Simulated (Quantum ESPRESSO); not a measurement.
# PtS2 (P-3m1): functionals and potentials for phonons, part 3 of 6

Wanted: the same phonon run on PtS2 (P-3m1) at several levels.

Quantum ESPRESSO 7.5; DFT LDA, scalar-relativistic, plane waves, JTH PAW pseudopotentials.

So far, highest optical zone-centre mode (no LO-TO term) (cm⁻¹): step 6 (zone-centre analysis) 335.

### Step 9. Hessian of the dispersion term, PBE+D3(BJ), GBRV ultrasoft

Level of this step: DFT PBE+D3(BJ), scalar-relativistic, plane waves, GBRV ultrasoft pseudopotentials (Quantum ESPRESSO).

The dispersion term is no part of the electronic response, so its second derivatives are made apart and read by ph.x.

Contents of d3hess.in:

```
&INPUT
  prefix = 'x'
  outdir = './tmp'
  step   = 0.001
/
```

The run is started by

```console
d3hess.x -in d3hess.in > d3hess.out
```

Log:

```text
[banner, memory and clock lines left out]
Program d3hess v.7.5

     ./tmp/x.save/

     IMPORTANT: XC functional enforced from input :
     Exchange-correlation= PBE
                           (   1   4   3   4   0   0   0)
     Any further DFT definition will be discarded
     Please, verify this is what you really want

     G-vector sticks info

     negative rho (up, down):  1.723E-01 0.000E+00

     Differentiation step:           0.001000000000
     DFT-D3 version:    4
     DFT-D3 threebody: F
     Using a general (and memory consuming) algorithm for any q

 |G(force)| =   3.0184005072213086E-002  supercell gradient
 |G(force)| =   8.7712408454679802E-004  supercell gradient for atoms in the unit cell
 |G(force)| =   8.7712408454679802E-004  unit cell gradient

     Number of images for CN:    7   7   5

     Number of images for VdW:   17  17  11

     DFT-D3 dispersion forces in the unit cell:
     atom    1 type  1   force =     0.00000000   -0.00000000    0.00000000
     atom    2 type  2   force =    -0.00000002    0.00000001    0.00087710
     atom    3 type  2   force =     0.00000002   -0.00000001   -0.00087710

     Number of cells replicated along each semiaxis:   17  17  11

     Number of cells used for Hessian allocations:   17  17  11
     Number of cells in the supercell (Hessian):     28175
     Number of atoms in the supercell (Hessian):     84525
     Hessian allocation dimensions:   2282175

     Three body terms in DFT-D3 disabled for Hessian calculation
     Displacement step:    1   1  -1

 |G(force)| =   3.3455653939612980E-002  supercell gradient
 |G(force)| =   8.7722464914417159E-004  supercell gradient for atoms in the unit cell
 |G(force)| =   8.7722464914417159E-004  unit cell gradient
     Displacement step:    1   1   1

 |G(force)| =   3.3455492079015638E-002  supercell gradient
 |G(force)| =   8.7722464914417170E-004  supercell gradient for atoms in the unit cell
 |G(force)| =   8.7722464914417170E-004  unit cell gradient
 |H(unit cell)| =   3.1264481874508034E-007
     Displacement step:    1   2  -1

 |G(force)| =   3.3455491546758087E-002  supercell gradient
 |G(force)| =   8.7719664839584137E-004  supercell gradient for atoms in the unit cell
 |G(force)| =   8.7719664839584137E-004  unit cell gradient
     Displacement step:    1   2   1

 |G(force)| =   3.3455598518856787E-002  supercell gradient
 |G(force)| =   8.7719664839583952E-004  supercell gradient for atoms in the unit cell
 |G(force)| =   8.7719664839583952E-004  unit cell gradient
 |H(unit cell)| =   2.3275235713542259E-007
     Displacement step:    1   3  -1

 |G(force)| =   3.3455709866676744E-002  supercell gradient
 |G(force)| =   8.7721755275220871E-004  supercell gradient for atoms in the unit cell
 |G(force)| =   8.7721755275220871E-004  unit cell gradient
     Displacement step:    1   3   1

 |G(force)| =   3.3455478692167764E-002  supercell gradient
 |G(force)| =   8.7721755275221099E-004  supercell gradient for atoms in the unit cell
 |G(force)| =   8.7721755275221099E-004  unit cell gradient
 |H(unit cell)| =   3.1522330285702026E-007
     Displacement step:    2   1  -1

 |G(force)| =   3.0184510985995130E-002  supercell gradient
 |G(force)| =   8.7729339847793003E-004  supercell gradient for atoms in the unit cell
 |G(force)| =   8.7729339847793003E-004  unit cell gradient
     Displacement step:    2   1   1

 |G(force)| =   3.0183945342011045E-002  supercell gradient
 |G(force)| =   8.7736065853945820E-004  supercell gradient for atoms in the unit cell
 |G(force)| =   8.7736065853945820E-004  unit cell gradient
 |H(unit cell)| =   5.2817115705380127E-007
     Displacement step:    2   2  -1

 |G(force)| =   3.0183970935686359E-002  supercell gradient
 |G(force)| =   8.7729163406142336E-004  supercell gradient for atoms in the unit cell
 |G(force)| =   8.7729163406142336E-004  unit cell gradient
     Displacement step:    2   2   1

 |G(force)| =   3.0184411413316004E-002  supercell gradient
 |G(force)| =   8.7725879429410413E-004  supercell gradient for atoms in the unit cell
 |G(force)| =   8.7725879429410413E-004  unit cell gradient
 |H(unit cell)| =   3.7880383831448700E-007
     Displacement step:    2   3  -1

 |G(force)| =   3.0184818792961553E-002  supercell gradient
 |G(force)| =   8.7759039474841075E-004  supercell gradient for atoms in the unit cell
 |G(force)| =   8.7759039474841075E-004  unit cell gradient
     Displacement step:    2   3   1

 |G(force)| =   3.0183489194129724E-002  supercell gradient
 |G(force)| =   8.7683326791663445E-004  supercell gradient for atoms in the unit cell
 |G(force)| =   8.7683326791663445E-004  unit cell gradient
 |H(unit cell)| =   9.6879990754713217E-007
     Displacement step:    3   1  -1

 |G(force)| =   2.9367267534900869E-002  supercell gradient
 |G(force)| =   8.7736065853947836E-004  supercell gradient for atoms in the unit cell
 |G(force)| =   8.7736065853947836E-004  unit cell gradient
     Displacement step:    3   1   1

 |G(force)| =   2.9367156049259151E-002  supercell gradient
 |G(force)| =   8.7729339847793567E-004  supercell gradient for atoms in the unit cell
 |G(force)| =   8.7729339847793567E-004  unit cell gradient
 |H(unit cell)| =   5.2817115706054122E-007
     Displacement step:    3   2  -1

 |G(force)| =   2.9367155983092075E-002  supercell gradient
 |G(force)| =   8.7725879429415823E-004  supercell gradient for atoms in the unit cell
 |G(force)| =   8.7725879429415823E-004  unit cell gradient
     Displacement step:    3   2   1

 |G(force)| =   2.9367193624092104E-002  supercell gradient
 |G(force)| =   8.7729163406139073E-004  supercell gradient for atoms in the unit cell
 |G(force)| =   8.7729163406139073E-004  unit cell gradient
 |H(unit cell)| =   3.7880383824230122E-007
     Displacement step:    3   3  -1

 |G(force)| =   2.9366493076857580E-002  supercell gradient
 |G(force)| =   8.7683326791665982E-004  supercell gradient for atoms in the unit cell
 |G(force)| =   8.7683326791665982E-004  unit cell gradient
     Displacement step:    3   3   1

 |G(force)| =   2.9367782121642788E-002  supercell gradient
 |G(force)| =   8.7759039474840338E-004  supercell gradient for atoms in the unit cell
 |G(force)| =   8.7759039474840338E-004  unit cell gradient
 |H(unit cell)| =   9.6879990756754863E-007

     Writing Hessian on file: ./tmp/x.hess
```

It took 2.1 s on 1 thread of Arm Neoverse V2, shared host.

### Step 10. Zone-centre response, PBE+D3(BJ), GBRV ultrasoft

It starts from a fresh copy of the ground state of step 8.

Contents of ph.in:

```
phonons
&INPUTPH
  prefix       = 'x'
  outdir       = './tmp'
  fildyn       = 'g.dyn'
  tr2_ph       = 1.0d-18
  alpha_mix(1) = 0.4
  nmix_ph      = 8
/
0.000000000000 0.000000000000 0.000000000000
```

The run is started by

```console
OMP_NUM_THREADS=1 mpirun -n 4 ph.x -nk 4 -in ph.in > ph.out
```

Log:

```text
[banners, grids, parts of the stress and lines that vanish by symmetry left out]
[banner, memory and clock lines left out]
Program PHONON v.7.5

[...]
Exchange-correlation= PBE
                           (   1   4   3   4   0   0   0)
[...]
kinetic-energy cut-off    =      40.0000  Ry
     charge density cut-off    =     240.0000  Ry
     convergence threshold     =      1.0E-18
[...]
Exchange-correlation= PBE
                           (   1   4   3   4   0   0   0)
[...]
q = (   0.0000000   0.0000000   0.0000000 )
     13 Sym.Ops. (with q -> -q+G )
     G cutoff =  278.7028  (  21823 G-vectors)     FFT grid: ( 36, 36, 45)
     G cutoff =  185.8019  (  11873 G-vectors)  smooth grid: ( 27, 27, 36)
     number of k points=   131  Marzari-Vanderbilt smearing, width (Ry)=  0.0200
[...]
Mode symmetry, D_3d (-3m)  point group:
[...]
Representation #   1 mode #   1
[...]
End of self-consistent calculation
[...]
Convergence has been achieved
     Representation #   6 modes #   8   9
[...]
End of self-consistent calculation
     Convergence has been achieved
[...]
q = (    0.000000000   0.000000000   0.000000000 )
[...]
freq (    1) =      -0.275277 [THz] =      -9.182242 [cm-1]
     freq (    2) =       0.195016 [THz] =       6.505043 [cm-1]
     freq (    3) =       0.195016 [THz] =       6.505043 [cm-1]
     freq (    4) =       8.843248 [THz] =     294.979007 [cm-1]
     freq (    5) =       8.843248 [THz] =     294.979007 [cm-1]
     freq (    6) =       9.162314 [THz] =     305.621888 [cm-1]
     freq (    7) =       9.162314 [THz] =     305.621888 [cm-1]
     freq (    8) =       9.587099 [THz] =     319.791205 [cm-1]
     freq (    9) =       9.980687 [THz] =     332.919884 [cm-1]
[...]
Mode symmetry, D_3d (-3m)  point group:
     freq (   1-   1) =         -9.2  [cm-1]   --> A_2u L_2'       I
     freq (   2-   3) =          6.5  [cm-1]   --> E_u  L_3'       I
     freq (   4-   5) =        295.0  [cm-1]   --> E_g  L_3        R
     freq (   6-   7) =        305.6  [cm-1]   --> E_u  L_3'       I
     freq (   8-   8) =        319.8  [cm-1]   --> A_2u L_2'       I
     freq (   9-   9) =        332.9  [cm-1]   --> A_1g L_1        R
```

It took 8.2 min on 4 MPI ranks; 33 min of CPU time.

This step gave:

- largest acoustic frequency at the zone centre before the sum rule: -9.18 cm⁻¹
- highest optical zone-centre mode (no LO-TO term): 332.9 cm⁻¹
- lowest optical zone-centre mode: 295.0 cm⁻¹

The acoustic modes at Γ come out as far as 9.2 cm⁻¹ from zero, where they should vanish, a small numerical error.

### Step 11. Modes with the sum rule, PBE+D3(BJ), GBRV ultrasoft

Contents of dynmat.in:

```
&INPUT
  fildyn = 'g.dyn'
  asr    = 'crystal'
  fileig = 'dynmat.eig'
/
```

The run is started by

```console
dynmat.x -in dynmat.in > dynmat.out
```

Log:

```text
[banners, grids, parts of the stress and lines that vanish by symmetry left out]
[banner, memory and clock lines left out]
Program DYNMAT v.7.5

     Reading Dynamical Matrix from file g.dyn
     ...Force constants read
     ...epsilon and Z* not read (not found on file)
     Acoustic Sum Rule: || Z*(ASR) - Z*(orig)|| =    0.000000E+00
     Acoustic Sum Rule: ||dyn(ASR) - dyn(orig)||=    9.883348E-04
     A direction for q was not specified:TO-LO splitting will be absent

     Polarizability (A^3 units)
     multiply by 1.000000 for Clausius-Mossotti correction
         0.000000    0.000000    0.000000
         0.000000    0.000000    0.000000
         0.000000    0.000000    0.000000

     IR activities are in (D/A)^2/amu units

# mode   [cm-1]    [THz]      IR
    1     -0.00   -0.0000    0.0000
    2      0.00    0.0000    0.0000
[...]
8    320.13    9.5974    0.0000
    9    332.92    9.9807    0.0000

[end of the log left out, with the tail of the file of modes that dynmat.x writes under the same name]
```

The job ended after 0.48 s (1 thread).

Unit eigenvectors of the mass-weighted matrix after the sum rule; no LO-TO term. The modes at Γ (shares of kinetic energy by element, %):

```
mode  frequency (cm⁻¹)  symmetry  Pt %  S %
   1               0.0  acoustic    75   25
   2               0.0  acoustic    75   25
   3               0.0  acoustic    75   25
   4             295.0        Eg     0  100
   5             295.0        Eg     0  100
   6             305.4        Eu    25   75
   7             305.4        Eu    25   75
   8             320.1       A2u    25   75
   9             332.9       A1g     0  100
```

With PBE+D3(BJ) and GBRV ultrasoft the highest optical mode lies at 333 cm⁻¹, -0.7 % from the first level, in a cell 3.1 % larger.

(Part 3 of 6 ends here.)

[Host names and launcher messages were left out of these logs when they were recorded.]

[Logs are printed without paths, hosts, clocks, repeated set-up lines and the standing remarks that a program may print on its own settings, such as how far it seeks lower states.]

[Hosts, paths, dates, database ids (printed as entryN), source tags and the programs' standing remarks are cut or masked in the printed files.]
